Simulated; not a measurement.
# Sc_B (−1) in a 54-atom cell of BP (F-43m), part 2 of 2

Aim: the structure, spin and electronic states of Sc_B in BP (F-43m) with charge −1. The model is a cell of 54 host atoms with 1 B taken out and 1 Sc put in.

Plane-wave PAW DFT, r2SCAN; relaxation and single points of a defect supercell at fixed charge in a uniform background.

So far: Starting point; Geometry, r2SCAN.

### 3. Levels and charges at this geometry

Level of this step: plane-wave PAW DFT, r2SCAN; single point of a charged defect supercell on the structure relaxed with r2SCAN; PAW set soft_1.

This run also reports how far each state near the gap is spread, and the spin density at the nuclei.

Input file qm1_M1.point/input.yaml:

```yaml
crystal:
  checkpoint: "../qm1_M1.relax.run"
  host: checkpoint
total_charge: -1
basis:
  ecutwfc: 500
  xc_grid: 2
hamiltonian:
  xc: r2scan
  pseudopotentials: { kind: paw, paw: { folder: soft_1 } }
kpoints:
  mp_grid: { grid: [2, 2, 2], shift: [0.5, 0.5, 0.5] }
magnetization:
  spin_polarized: true
  initial_magnetization: 1
  spin_locking: { lock_magnetization: hard }
scf:
  occupations: { method: fixed }
  max_iter: 60
output:
  forces: true
  eigenvalues: true
  charged_corrections:
    epsilon: 9.31
    static_epsilon: 9.42
    defect_position: [0.666667, 0.333333, 0.666667]
  eigenstates: { localisation: true }
  populations: true
  efg: {}
  band_densities: [{ bands: [v1, v1] }, { bands: [c1, c1] }]
  write_density: true
  write_potential: true
  volumetric_format: npy
checkpoint:
  read: "../qm1_M1.relax.run"
  write: "../qm1_M1.point.run"
  compress: false
  write_wavefunctions: false
  write_every: 100000
```

Started as:

```console
$ dft run input.yaml --threads 4 --pin off --max-ram 7536MiB --backend cpu --events-out ev --progress --plain --runs-dir out
```

Numbers of over 12 decimals in the logs are rounded to 6 here.

Output:

```text
[...]
crystal.checkpoint: the structure is that of <dir>, a `relax` run, at its step 10: its result, under r2scan at a charge of -1 e; 54 atoms read, 1 with a starting moment; crystal.structure_sha256 for this input is
[...]
Crystal: 54 atoms, lattice volume = 630.129 Å³
Basis set: ecut = 500 eV, 16049 PW (Γ), exchange–correlation on 144×144×144 points (8 copies of the dense FFT grid, shifted against one another)
Bands: 167, of which v1, the nominal top of the filled ones, is band 113 counted from 1 (112 counted from 0)
Symmetry: 1 space group operations
[...]
k-points: 4 of 8 (time reversal used)
[...]
Stability of the state it starts from, as read at its close in the collinear treatment: not read, because the mixer in use, unlike msr1, does not test its closes by its own steps (another_mixer); its run was given moments
Starting moments: Σ|m| = 1 μB on 1 of 54 sites; this step starts from the density that it was given
[...]
SCF iter   1: F=—  HF=-26719.267834 eV  |F-HF|=—  |Δ(HF+E_count)|=         —  Δρ=5.68e-7 (↑5.67e-7 ↓5.68e-7)  dr2=4.89e-9  dr2_τ=6.16e-11  dr2_m=1.81e-12  M=1.000 μB ∫|m|=1.055 μB  β_m=1.20  ethr=6.88e-12  ⟨swp⟩=3.1  Hψ=3153  notcnv=0
[...]
SCF iter   2: F=-26719.267834 eV  HF=-26719.267834 eV  |F-HF|=2.43e-9  |Δ(HF+E_count)|=   1.82e-9  Δρ=4.33e-7 (↑4.33e-7 ↓4.33e-7)  dr2=2.95e-9  dr2_τ=3.42e-11  dr2_m=2.98e-13  M=1.000 μB ∫|m|=1.055 μB  ethr=2.17e-12  ⟨swp⟩=7.4  Hψ=5450  notcnv=0
SCF 1 converged in 2 iterations: F = -26719.267834 eV  dr2 = 2.95e-9
[...]
this state was not tested for a lower state beside it, because the mixer in use, unlike msr1, does not test its closes by its own steps (another_mixer; see scf.mixing.algorithm and scf.lower_state_search)
SCF converged after 2 iterations
Magnetization: 1.0000 μB (113.0000 up, 112.0000 down)
Absolute magnetization: 1.0572 μB (∫|ρ↑−ρ↓|, with the PAW one-centre terms)
[...]
Per-site moments (μB) at R_I (Å): [(0.00146938, 0.809237), (0.00194658, 0.796647), (0.0039617, 0.809580), [... 51 left out ...]
Free energy (F): -26719.267834 eV
[...]
Internal energy: -26719.267834 eV  (E = F + TS)
E sigma→0 (E₀):  -26719.267834 eV
Fermi energy:    10.854576 (↑ 10.854576, ↓ 9.689890) eV
[...]
--- Forces (eV/Å), atoms counted from 1 ---
  atom   1  B     -0.00094448    -0.00169627    -0.00410730
  atom   2  P      0.00011467    -0.01770347    -0.00168967
  [... 2 atoms left out ...]
  atom   5  B      0.00488196     0.00194545    -0.00271726
  [... 3 atoms left out ...]
  atom   9  B      0.00218097     0.00309077     0.00116899
  [... 12 atoms left out ...]
  atom  22  P      0.00867279     0.01123478     0.00296690
  [... 1 atom left out ...]
  atom  24  P     -0.00744910    -0.00836041     0.00659395
  atom  25  B      0.00636239     0.00887283    -0.00073482
  [... 2 atoms left out ...]
  atom  28  P     -0.00639547    -0.00633881    -0.00155708
  [... 8 atoms left out ...]
  atom  37  B      0.00796703     0.00795557    -0.00252329
  [... 2 atoms left out ...]
  atom  40  P     -0.00450017    -0.00722467    -0.00189878
  [... 6 atoms left out ...]
  atom  47  Sc     0.00368934     0.00357897     0.00093184
  [... 3 atoms left out ...]
  atom  51  B      0.00247196     0.00186218     0.00167330
  [... 3 atoms left out ...]
  max |Σ_I F_I| component: 4.61e-3 eV/Å
--- PAW observables at the nuclei: V_zz in 10²¹ V/m², potentials from the cell's mean, atoms counted from 1 ---
  [... 8 lines on atoms farther from the defect left out ...]
  atom   5  B  V_zz =    +0.181979   η = 0.7952   by run symmetry: allowed
            electrostatic potential = -326.247318 V   contact ρ = 485.101794 e/Å³   contact ρ_s (e/Å³): all electrons +0.045451, valence +0.043065
  [... 6 lines on atoms farther from the defect left out ...]
  atom   9  B  V_zz =    +0.181235   η = 0.7847   by run symmetry: allowed
[...]
atom  22  P  V_zz =   -12.077112   η = 0.0015   by run symmetry: allowed
[...]
atom  24  P  V_zz =    -8.569802   η = 0.1278   by run symmetry: allowed
[...]
atom  25  B  V_zz =    +0.179491   η = 0.7870   by run symmetry: allowed
[...]
atom  28  P  V_zz =    -8.585275   η = 0.1299   by run symmetry: allowed
[...]
atom  37  B  V_zz =    +0.179515   η = 0.7845   by run symmetry: allowed
[...]
atom  40  P  V_zz =    -8.586868   η = 0.1300   by run symmetry: allowed
[...]
atom  47  Sc V_zz =    -7.511663   η = 0.0045   by run symmetry: allowed
[...]
atom  51  B  V_zz =    +0.181563   η = 0.7829   by run symmetry: allowed
[...]
--- Charged-cell corrections in eV (Makov–Payne, q = -1.000 e, ε = 9.310 of the electrons, 9.420 with the ions) ---
[...]
E_corr1          = +0.260537  (monopole, q²α_M/2εL)
  F Makov-Payne    = n/a  (the rows are of the electrons' constant alone; dft place-levels tells what screens the charge)
[...]
--- Band table (eV; the first three rows and the last of 8) ---
[...]
[... further k-points left out ...]
--- Löwdin populations: 54 sites ---
  site symbol       q [e]    m [muB]
     0      B      3.6471     0.0046
     1      P      4.2822     0.0058
  [... 2 atoms left out ...]
     4      B      3.6600     0.0095
  [... 3 atoms left out ...]
     8      B      3.6598     0.0095
  [... 12 atoms left out ...]
    21      P      4.6100     0.0289
  [... 1 atom left out ...]
    23      P      4.6473    -0.0021
    24      B      3.6600     0.0095
  [... 2 atoms left out ...]
    27      P      4.6474    -0.0022
  [... 8 atoms left out ...]
    36      B      3.6601     0.0095
  [... 2 atoms left out ...]
    39      P      4.6473    -0.0022
  [... 6 atoms left out ...]
    46     Sc     10.3523     0.3712
  [... 3 atoms left out ...]
    50      B      3.6598     0.0095
  [... 3 atoms left out ...]
  spilling = 0.008916 (of n_electrons = 225.000000)
--- Band densities, each state counted as filled ---
  window                                       electrons  max residual (eV)  cut levels
  bands: [v1, v1]                    1.000000 + 1.000000             1.0e-5           0
  bands: [c1, c1]                    1.000000 + 1.000000             1.8e-5           0
```

Wall time 63 s (4 threads of Arm Neoverse V1, shared host); peak memory 3.1 GiB; 4.1 min of CPU time.

From eigenstates.tsv, first k-point; energies on the run's zero. The participation number counts the atoms that a state is spread over, of 54; bands count from 0.

```csv
spin,band,energy (eV),occupation,participation,largest share on,share
down,106,8.249,1.00,45.2,P22,0.04
down,107,8.784,1.00,39.9,P28,0.07
down,108,8.784,1.00,39.9,P24,0.08
down,109,9.324,1.00,11.9,P22,0.25
down,110,9.581,1.00,18.4,P28,0.14
down,111,9.582,1.00,18.4,P24,0.13
down,112,10.980,0.00,15.3,Sc47,0.21
down,113,11.171,0.00,27.2,Sc47,0.15
down,114,11.172,0.00,27.3,Sc47,0.15
down,115,11.595,0.00,43.1,P48,0.04
down,116,11.596,0.00,43.1,P48,0.04
up,107,8.764,1.00,39.4,P28,0.08
up,108,8.764,1.00,39.4,P24,0.08
up,109,9.247,1.00,12.4,P22,0.24
up,110,9.543,1.00,19.0,P28,0.14
up,111,9.544,1.00,19.1,Sc47,0.13
up,112,10.657,1.00,10.9,Sc47,0.27
up,113,11.089,0.00,19.6,Sc47,0.19
up,114,11.091,0.00,19.7,Sc47,0.19
up,115,11.553,0.00,43.1,Sc47,0.05
up,116,11.554,0.00,43.1,Sc47,0.05
up,117,11.615,0.00,47.1,P48,0.04
```

Under r2SCAN at the first k-point of a 2×2×2 shifted mesh, the highest filled state is spin up, spread over 11 of 54 atoms, and the lowest empty one, 0.32 eV above it, is spin down, spread over 15 of 54 atoms.

Löwdin populations of the atoms near the centre, and their excess over far atoms of the same element, which can also hold differences between inequivalent host sites (the log counts sites from 0):

```csv
atom,distance from the centre (Å),electrons,excess
Sc47,0.65,10.352,-
P40,2.10,4.647,0.356
P24,2.10,4.647,0.356
P28,2.11,4.647,0.356
P22,2.94,4.610,0.319
B5,3.22,3.660,0.011
B9,3.22,3.660,0.011
B37,3.23,3.660,0.011
```

The largest moments in the atoms' spheres: Sc47 0.19, P22 0.02, B41 0.02, B29 0.02, B45 0.02, B17 0.01 μB.

Isotropic hyperfine couplings from the contact spin densities (Fermi contact term with core polarisation, no dipolar part), the largest:

```csv
atom,isotope,distance from the centre (Å),contact spin density (e/Å³),A (MHz)
P22,31P,2.94,1.23,331.1
P48,31P,5.88,0.212,56.8
P10,31P,3.75,0.119,32.0
P52,31P,3.74,0.119,32.0
P26,31P,3.74,0.119,32.0
P38,31P,3.74,0.119,31.9
P36,31P,3.74,0.119,31.9
P6,31P,3.75,0.119,31.9
P34,31P,4.92,0.115,30.9
P4,31P,4.91,0.115,30.9
```

Spin density in the ac plane at fractional y = 0.333, through the centre, with atoms of B and Sc within 0.45 Å of it.

Values in e/Å³, 13 rows by 16 columns, each cell a mean:
```
0.00 0.00 0.00 0.00 0.00 0.00 0.00 0.00 0.00 0.00 0.01 0.00 0.00 0.00 0.00 0.00
0.00 0.00 0.00 0.01 0.00 0.00 0.00 0.00 0.00 0.00 0.00 0.00 0.00 0.00 0.00 0.00
0.00 0.00 0.00 0.01 0.00 0.00 0.01 0.01 0.01 0.01 0.01 0.00 0.00 0.00 0.00 0.00
0.00 0.00 0.00 0.01 0.01 0.01 0.01 0.01 0.02 0.02 0.05 0.03 0.01 0.00 0.00 0.00
0.00 0.00 0.00 0.00 0.00 0.01 0.01 0.00 0.01 0.06 0.13 0.06 0.02 0.00 0.00 0.01
0.00 0.00 0.00 0.00 0.00 0.00 0.00 0.00 0.01 0.03 0.04 0.03 0.01 0.00 0.00 0.00
0.00 0.00 0.00 0.00 0.00 0.00 0.00 0.00 0.00 0.00 0.00 0.01 0.01 0.00 0.00 0.00
0.00 0.00 0.00 0.00 0.00 0.00 0.00 0.00 0.00 0.00 0.01 0.01 0.01 0.00 0.00 0.00
0.00 0.00 0.00 0.00 0.00 0.00 0.00 0.00 0.00 0.00 0.01 0.01 0.00 0.00 0.00 0.00
0.00 0.00 0.00 0.00 0.00 0.00 0.00 0.00 0.00 0.00 0.00 0.01 0.00 0.00 0.00 0.00
0.00 0.00 0.00 0.00 0.00 0.00 0.00 0.00 0.00 0.00 0.00 0.00 0.01 0.01 0.00 0.00
0.00 0.00 0.00 0.00 0.00 0.00 0.00 0.00 0.00 0.00 0.00 0.00 0.00 0.00 0.00 0.00
0.01 0.00 0.00 0.00 0.00 0.00 0.00 0.00 0.00 0.00 0.00 0.00 0.00 0.00 0.00 0.00
```
Columns run along a (9.6 Å), rows up along c (9.6 Å). Atoms in or near the plane, at fractional coordinates: B at (0.00, 0.00), B at (0.00, 0.33), B at (0.00, 0.67), B at (0.33, 0.00), B at (0.33, 0.33), B at (0.32, 0.67), B at (0.67, 0.00), B at (0.67, 0.32), Sc at (0.64, 0.64).

Electrostatic potential energy in the ac plane at fractional y = 0.333, through the centre, with atoms of B and Sc within 0.45 Å of it. With pseudopotentials it is smooth inside the atoms' cores, unlike the true potential.

Values in eV, 13 rows by 16 columns, each cell a mean:
```
-21  -4   0  -8  -2 -16 -11   2 -10  -4 -11 -19   1  -5  -6  -5
  8   9   4 -17 -12   6   9   8  -5 -11   5   9   9  -3 -21  -4
  9  12  11   5   0   7  11  11   8   6   9  12  12  10   3   2
-11   9  11   7 -16 -17   5   9  -1 -12  -3  10  12  12   5 -19
-29  -4   2   0  -8 -28 -11   8  -2 -29 -31  -8   9   6   3 -14
  3   5  -2 -22  -8   3   4   6   6  -6 -23 -15   5   0 -17  -4
  8  12   9  -1  -4   7  10   5   4   7   6   5   8   9  -1  -3
  0  11  12   9  -4  -4   9  10   7   2  -3   6  11  11   7  -8
-30  -2   7   6 -12 -31 -11   7   6  -1 -29 -22   5   6   5 -21
 -9  -1  -2 -17  -4  -6  -5   3 -13  -9  -4 -13   2  -8 -15  -1
  9  11   7 -10 -10   6  10   9  -5 -16   1  10  10   3 -13  -4
  7  12  12   8   0   3  11  12  10   3   1   9  12  11   6   0
-23   4  10   8 -15 -28  -4   9   8  -3 -28 -14   8   9   5 -25
```
Columns run along a (9.6 Å; values clipped at the 3rd and 97th percentile), rows up along c (9.6 Å). Atoms in or near the plane, at fractional coordinates: B at (0.00, 0.00), B at (0.00, 0.33), B at (0.00, 0.67), B at (0.33, 0.00), B at (0.33, 0.33), B at (0.32, 0.67), B at (0.67, 0.00), B at (0.67, 0.32), Sc at (0.64, 0.64).

Valence density in the ac plane at fractional y = 0.333, through the centre, with atoms of B and Sc within 0.45 Å of it. It is the smooth field of the valence electrons, not physical close to the nuclei.

Ten steps, logarithmic in the rise over the least value, from '0' (0.1 e/Å³) to '9' (7.2 e/Å³), each cell a mean:
```
445444445445444455445444445
444444444444444444444444444
333344444333344444333344444
321234444321234443211234444
310013444310013343210013444
421012454421002333210002345
442112444432113565310012345
444333444443225898632223344
455444455444324799853334445
444554454444433589963344444
333344444333433357753344444
321234444322333333331234444
320013444311233433210013444
421002344421123444321012345
442112344432122444432112345
444333444444333344444333344
445444455445444445445444445
444454454444444455444444444
333344444333344444433444444
321234444321234444321234444
310013454310013454310013444
421002455421012355421002344
432112345442212345442112345
444333344444333444444333344
```
Columns run along a (9.6 Å), rows up along c (9.6 Å). Atoms in or near the plane, at fractional coordinates: B at (0.00, 0.00), B at (0.00, 0.33), B at (0.00, 0.67), B at (0.33, 0.00), B at (0.33, 0.33), B at (0.32, 0.67), B at (0.67, 0.00), B at (0.67, 0.32), Sc at (0.64, 0.64).

From the caveats of place-levels on the r2SCAN run of this state at a 2×2×2 shifted mesh, each cut to its opening words:

- charge −1 (1 μB): it parts from the run at its places by a charge that spreads by about 1.6 Å along one vector (1.4 Å or more is wide), by its potential at epsilon 9.31, taken [...]
- charge −1 (1 μB): a band-filling correction moves a carrier to the host's band edge, which changes its energy by -0.089 eV
- charge −1 (1 μB): its alignment with the host at atomic sites is doubtful: the mean over the far sites moves by +0.0714 eV from their farther parts to their nearer, more than [...]
- charge −1 (1 μB): the far atoms show a dipole or second moment of the defect's charge, for which the correction takes or leaves out 0.07 eV: further moments aren't read, and the [...]
- charge −1 (1 μB): flagged: stability check not made

### 4. Outcome

| Item | Value |
| --- | --- |
| charge | −1 |
| total moment | 1.00 μB, locked in the input |
| energy gained in the first finished relaxation of this state as set up | 9.27 eV, from the randomly displaced start |
| largest displacement from the ideal sites | 0.98 Å |
| neighbours of Sc47 | P 2.29, P 2.41, P 2.41, P 2.41, B 2.75, B 2.76, B 2.76 Å |
| move of Sc47 off its site | 0.65 Å |
| highest filled state at the first k-point | spin up, spread over 11 of 54 atoms |
| lowest empty state at the first k-point | 0.32 eV above it, spin down, spread over 15 of 54 atoms |

In words: At charge −1 the cell relaxes by 9.27 eV from its start (a figure that depends in part on that start) in its first finished relaxation; after the last one (r2SCAN) atoms stand up to 0.98 Å from the ideal sites; at the first k-point the highest filled state is spread over 11 of 54 atoms and the lowest empty one lies 0.32 eV above it. place-levels (r2SCAN) holds charge −1 at 1 μB, and puts (0/−1) at 1.76 eV (with band filling) above the valence top, with a gap of 1.41 eV. The energy fell by 9.269 eV from the randomly displaced start; against the sites as typed, P22 ends farthest off, by 0.98 Å, once the mean shift is taken out. Sc47 ends 0.65 Å from where it was put, so the defect's name tells the start alone. Against a neutral run at the same places, place-levels reads the difference in charge as wide (1.57 Å where it is widest against the cell, wide from 1.36 Å); the carrier so read can be that of either run. Under r2SCAN at a 2×2×2 shifted mesh, the place-levels run that reads this state adds a band-filling term of -0.09 eV, which it does where it finds carriers beyond a band edge of the host. What this leaves open: r2SCAN makes the gap too small and tends to spread out bound carriers.

[Logs are printed without paths, hosts, clocks, repeated set-up lines and the standing remarks that a program may print on its own settings, such as how far it seeks lower states.]

[Hosts, paths, dates, database ids (printed as entryN), source tags and the programs' standing remarks are cut or masked in the printed files.]

[A defect's name tells the site on which it was built; relaxed atoms can leave that site.]

[For some hosts the program warned that the k-mesh of the response run may be too coarse for force constants and the static dielectric constant; such warnings are not shown here.]
